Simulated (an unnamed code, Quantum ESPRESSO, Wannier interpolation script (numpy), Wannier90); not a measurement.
# Berry curvature and Hall response of FeGe, part 2 of 4

How large a transverse current does the Berry curvature of FeGe drive, and how does it follow the filling?

Quantum ESPRESSO and Wannier90; PBE, plane waves, spinors with spin–orbit coupling; Wannier interpolation.

So far. Step 2 (SCF on spinors): The run ends ferromagnetic, in the typed pattern.

The database entry behind the starting cell differs from later determinations by our own check (about 0.2 % short), so it need not match the best structure at ambient conditions.

**7. Check of the interpolation**

Level of this step: PBE plane-wave DFT on spinors with spin-orbit coupling, PseudoDojo norm-conserving fully relativistic potentials; Wannier interpolation (Wannier90).

Before any sum the model is held against the path.

Input file w.win:

```
(the same file with)
geninterp = true
```

Command:

```sh
OMP_NUM_THREADS=1 postw90.x w > geninterp.out
```

What it wrote:

```text
[excerpt: banners, tables of k-points and intermediate centres left out]
                                    SYSTEM
                                    ------
                              Lattice Vectors (Ang)
                    a_1     4.689000   0.000000   0.000000
                    a_2     0.000000   4.689000   0.000000
                    a_3     0.000000   0.000000   4.689000
                   Unit Cell Volume:     103.09573  (Ang^3)
                        Reciprocal-Space Vectors (Ang^-1)
                    b_1     1.339984   0.000000   0.000000
                    b_2     0.000000   1.339984   0.000000
                    b_3     0.000000   0.000000   1.339984
 *----------------------------------------------------------------------------*
 |   Site       Fractional Coordinate          Cartesian Coordinate (Ang)     |
 +----------------------------------------------------------------------------+
 | fe   1   0.13500   0.13500   0.13500   |    0.63301   0.63301   0.63301    |
 | fe   2   0.36500   0.86500   0.63500   |    1.71148   4.05598   2.97751    |
 | fe   3   0.63500   0.36500   0.86500   |    2.97751   1.71148   4.05598    |
 | fe   4   0.86500   0.63500   0.36500   |    4.05598   2.97751   1.71148    |
 | ge   1   0.84200   0.84200   0.84200   |    3.94814   3.94814   3.94814    |
 | ge   2   0.65800   0.15800   0.34200   |    3.08536   0.74086   1.60364    |
 | ge   3   0.34200   0.65800   0.15800   |    1.60364   3.08536   0.74086    |
 | ge   4   0.15800   0.34200   0.65800   |    0.74086   1.60364   3.08536    |
 *----------------------------------------------------------------------------*
 *-------------------------------- POSTW90 -----------------------------------*
 |  Number of Wannier Functions               :               104             |
[... cut ...]
 |  Global interpolation k-points defined     :                 F             |
 *----------------------------------------------------------------------------*
 *----------------------------------------------------------------------------*
 *------------------------Generic Band Interpolation--------------------------*
 |  Compute Properties at given k-points      :                 T             |
 |  Calculate band gradients                  :                 F             |
 |  Write data into a single file             :                 T             |
 *----------------------------------------------------------------------------*
 *---------------------------------- K-MESH ----------------------------------*
 +----------------------------------------------------------------------------+
 |                    Distance to Nearest-Neighbour Shells                    |
 |                    ------------------------------------                    |
 |          Shell             Distance (Ang^-1)          Multiplicity         |
 |          -----             -----------------          ------------         |
 +----------------------------------------------------------------------------+
 | The b-vectors are chosen automatically                                     |
 | The following shells are used:                       1                     |
 +----------------------------------------------------------------------------+
 |                        Shell   # Nearest-Neighbours                        |
 |                        -----   --------------------                        |
 |                          1               6                                 |
 +----------------------------------------------------------------------------+
 | Completeness relation is fully satisfied [Eq. (B1), PRB 56, 12847 (1997)]  |
 +----------------------------------------------------------------------------+
 |                  b_k Vectors (Ang^-1) and Weights (Ang^2)                  |
 |                  ----------------------------------------                  |
 |            No.         b_k(x)      b_k(y)      b_k(z)        w_b           |
 |            ---        --------------------------------     --------        |
 +----------------------------------------------------------------------------+
 |                           b_k Directions (Ang^-1)                          |
 |                           -----------------------                          |
 |            No.           x           y           z                         |
 |            ---        --------------------------------                     |
 +----------------------------------------------------------------------------+
 Reading restart information from file w.chk :
 written on   at 02:54:54 ... done
 *---------------------------------------------------------------------------*
 |                      Generic Band Interpolation routines                  |
 *---------------------------------------------------------------------------*
 |                                All done.                                  |
 *---------------------------------------------------------------------------*
 *===========================================================================*
 *===========================================================================*
 All done: postw90 exiting
[key lines of the parts left out:]
|  Fermi energy (eV)                         :             0.000             |
```

Wannier model against the run's bands. Electronic bands along the path, in eV, zero at the Fermi level; # counts the bands kept:

```
  point    #37    #38    #39    #40    #41    #42    #43    #44
      Γ  -0.47  -0.46   0.15   0.17   0.19   0.33   0.33   1.00
halfway  -0.60  -0.18   0.02   0.24   0.34   0.39   0.49   0.77
      X  -0.61  -0.58   0.06   0.08   0.33   0.36   0.63   0.65
halfway  -0.52  -0.49  -0.19  -0.18   0.21   0.23   0.50   0.50
      M  -0.49  -0.47  -0.28  -0.28  -0.01  -0.01   0.10   0.10
halfway  -0.54  -0.22  -0.13   0.03   0.25   0.31   0.35   0.68
      Γ  -0.47  -0.46   0.15   0.17   0.19   0.33   0.33   1.00
halfway  -0.51  -0.26  -0.15  -0.01   0.01   0.03   0.23   0.70
      R  -0.23  -0.23  -0.22  -0.22  -0.15  -0.15  -0.12  -0.12
halfway  -0.48  -0.45  -0.18  -0.17   0.11   0.12   0.26   0.28
      X  -0.61  -0.58   0.06   0.08   0.33   0.36   0.63   0.65
```

The same for DFT:

```
point    #37    #38    #39    #40    #41    #42    #43    #44
    Γ  -0.47  -0.46   0.15   0.17   0.19   0.33   0.33   1.00
    X  -0.60  -0.57   0.07   0.08   0.34   0.37   0.66   0.67
    M  -0.50  -0.48  -0.27  -0.27   0.02   0.02   0.10   0.10
    Γ  -0.47  -0.46   0.15   0.17   0.19   0.33   0.33   1.00
    R  -0.24  -0.24  -0.23  -0.23  -0.15  -0.15  -0.12  -0.12
    X  -0.60  -0.57   0.07   0.08   0.34   0.37   0.66   0.67
```

Numbers from this step:

```
miss along the path near the Fermi energy, r.m.s.  : 0.0149 eV
miss along the path near the Fermi energy, largest : 0.1474 eV
```

**8. Hall conductivity by postw90**

postw90 sums the same curvature point by point at zero temperature, here on a coarse mesh as a check of size and sign.

Input file w.win:

```
(the same file with)
berry = true
berry_task = ahc
berry_kmesh = 12 12 12
berry_curv_adpt_kmesh = 3
berry_curv_adpt_kmesh_thresh = 100
fermi_energy_min = 16.7160
fermi_energy_max = 18.7160
fermi_energy_step = 0.1
```

Command:

```sh
OMP_NUM_THREADS=1 mpirun -n 8 postw90.x w > ahc.out
```

What it wrote:

```text
[excerpt: banners, tables of k-points and intermediate centres left out]
                                    SYSTEM
                                    ------
                              Lattice Vectors (Ang)
                    a_1     4.689000   0.000000   0.000000
                    a_2     0.000000   4.689000   0.000000
                    a_3     0.000000   0.000000   4.689000
                   Unit Cell Volume:     103.09573  (Ang^3)
                        Reciprocal-Space Vectors (Ang^-1)
                    b_1     1.339984   0.000000   0.000000
                    b_2     0.000000   1.339984   0.000000
                    b_3     0.000000   0.000000   1.339984
 *----------------------------------------------------------------------------*
 |   Site       Fractional Coordinate          Cartesian Coordinate (Ang)     |
 +----------------------------------------------------------------------------+
 | fe   1   0.13500   0.13500   0.13500   |    0.63301   0.63301   0.63301    |
 | fe   2   0.36500   0.86500   0.63500   |    1.71148   4.05598   2.97751    |
 | fe   3   0.63500   0.36500   0.86500   |    2.97751   1.71148   4.05598    |
 | fe   4   0.86500   0.63500   0.36500   |    4.05598   2.97751   1.71148    |
 | ge   1   0.84200   0.84200   0.84200   |    3.94814   3.94814   3.94814    |
 | ge   2   0.65800   0.15800   0.34200   |    3.08536   0.74086   1.60364    |
 | ge   3   0.34200   0.65800   0.15800   |    1.60364   3.08536   0.74086    |
 | ge   4   0.15800   0.34200   0.65800   |    0.74086   1.60364   3.08536    |
 *----------------------------------------------------------------------------*
 *-------------------------------- POSTW90 -----------------------------------*
 |  Number of Wannier Functions               :               104             |
[... cut ...]
 ==========    15.5247    23.2937     0.3330
 Fermi energy (ev):   17.7160
  Points triggering refinement:   17( 0.98%)
 AHC (S/cm)       x          y          z
 ==========   -71.8410   -37.7083     8.5853
 Fermi energy (ev):   17.8160
  Points triggering refinement:   13( 0.75%)
 AHC (S/cm)       x          y          z
 ==========  -171.3766   -69.0567    -0.2230
 Fermi energy (ev):   17.9160
  Points triggering refinement:    8( 0.46%)
 AHC (S/cm)       x          y          z
 ==========   -76.8924   -31.8789    -3.8514
 Fermi energy (ev):   18.0160
  Points triggering refinement:    9( 0.52%)
 AHC (S/cm)       x          y          z
 ==========   -41.0925   -62.9505    -1.4224
 Fermi energy (ev):   18.1160
  Points triggering refinement:    1( 0.06%)
 AHC (S/cm)       x          y          z
 ==========   -61.3474   -67.0074     0.5315
 Fermi energy (ev):   18.2160
  Points triggering refinement:   11( 0.64%)
 AHC (S/cm)       x          y          z
 ==========   -50.1021   -49.4093     0.5910
 Fermi energy (ev):   18.3160
  Points triggering refinement:   16( 0.93%)
 AHC (S/cm)       x          y          z
 ==========  -110.8397   -74.0402     0.5827
 Fermi energy (ev):   18.4160
  Points triggering refinement:   45( 2.60%)
 AHC (S/cm)       x          y          z
 ==========  -192.3450  -143.8574    -0.7126
 Fermi energy (ev):   18.5160
  Points triggering refinement:   50( 2.89%)
 AHC (S/cm)       x          y          z
 ==========   -83.1146  -129.7904     0.7251
 Fermi energy (ev):   18.6160
  Points triggering refinement:   66( 3.82%)
 AHC (S/cm)       x          y          z
 ==========   -70.4273     3.0079     1.7366
 Fermi energy (ev):   18.7160
  Points triggering refinement:   79( 4.57%)
 AHC (S/cm)       x          y          z
 ==========   -27.6818   -35.9741     3.6795
 *===========================================================================*
 *===========================================================================*
 All done: postw90 exiting
```

T = 0 K, mesh [12, 12, 12]. Table of anomalous Hall conductivity by shift of the Fermi energy, zero at the Fermi energy typed for the model:

```
shift of the Fermi energy (eV)  yz (S/cm)  zx (S/cm)  xy (S/cm)
                        -1.000       -199       -116        1.2
                        -0.900       -163       -144       -0.6
                        -0.800       -175       -201        0.2
                        -0.700       -392       -433        0.6
                        -0.600       -402       -429          0
                        -0.500       -280       -343       -2.3
                        -0.400       -277       -219       -4.5
                        -0.300       -198       -193       -0.9
                        -0.200       -186       -174       25.3
                        -0.100       15.5       23.3        0.3
                         0.000      -71.8      -37.7        8.6
                         0.100       -171      -69.1       -0.2
                         0.200      -76.9      -31.9       -3.9
                         0.300      -41.1        -63       -1.4
                         0.400      -61.3        -67        0.5
                         0.500      -50.1      -49.4        0.6
                         0.600       -111        -74        0.6
                         0.700       -192       -144       -0.7
                         0.800      -83.1       -130        0.7
                         0.900      -70.4          3        1.7
                         1.000      -27.7        -36        3.7
```

The scan is centred on the Fermi energy typed for the model. At zero temperature and on this coarse mesh it is a rough check: at zero shift it gives (-72, -38, 9) S/cm, and the dense sum at 300 K, made further on, gives (-30, -32, 0).

(Part 2 of 4 ends here.)

[Logs and program files are shortened in this print: banners, set-up blocks, solver, clock and traceback lines can be left out without a mark of their own.]

[Logs are printed without paths, hosts, clocks, repeated set-up lines and the standing remarks that a program may print on its own settings, such as how far it seeks lower states.]

[Hosts, paths, dates, database ids (printed as entryN), source tags and the programs' standing remarks are cut or masked in the printed files.]

[Where a cell is said to come from a database of computed structures, the database is the Materials Project.]

[Lattice constants of own cells that a recipe calls measured were typed without a cited source.]

[This study's Quantum ESPRESSO runs used version 7.5.]
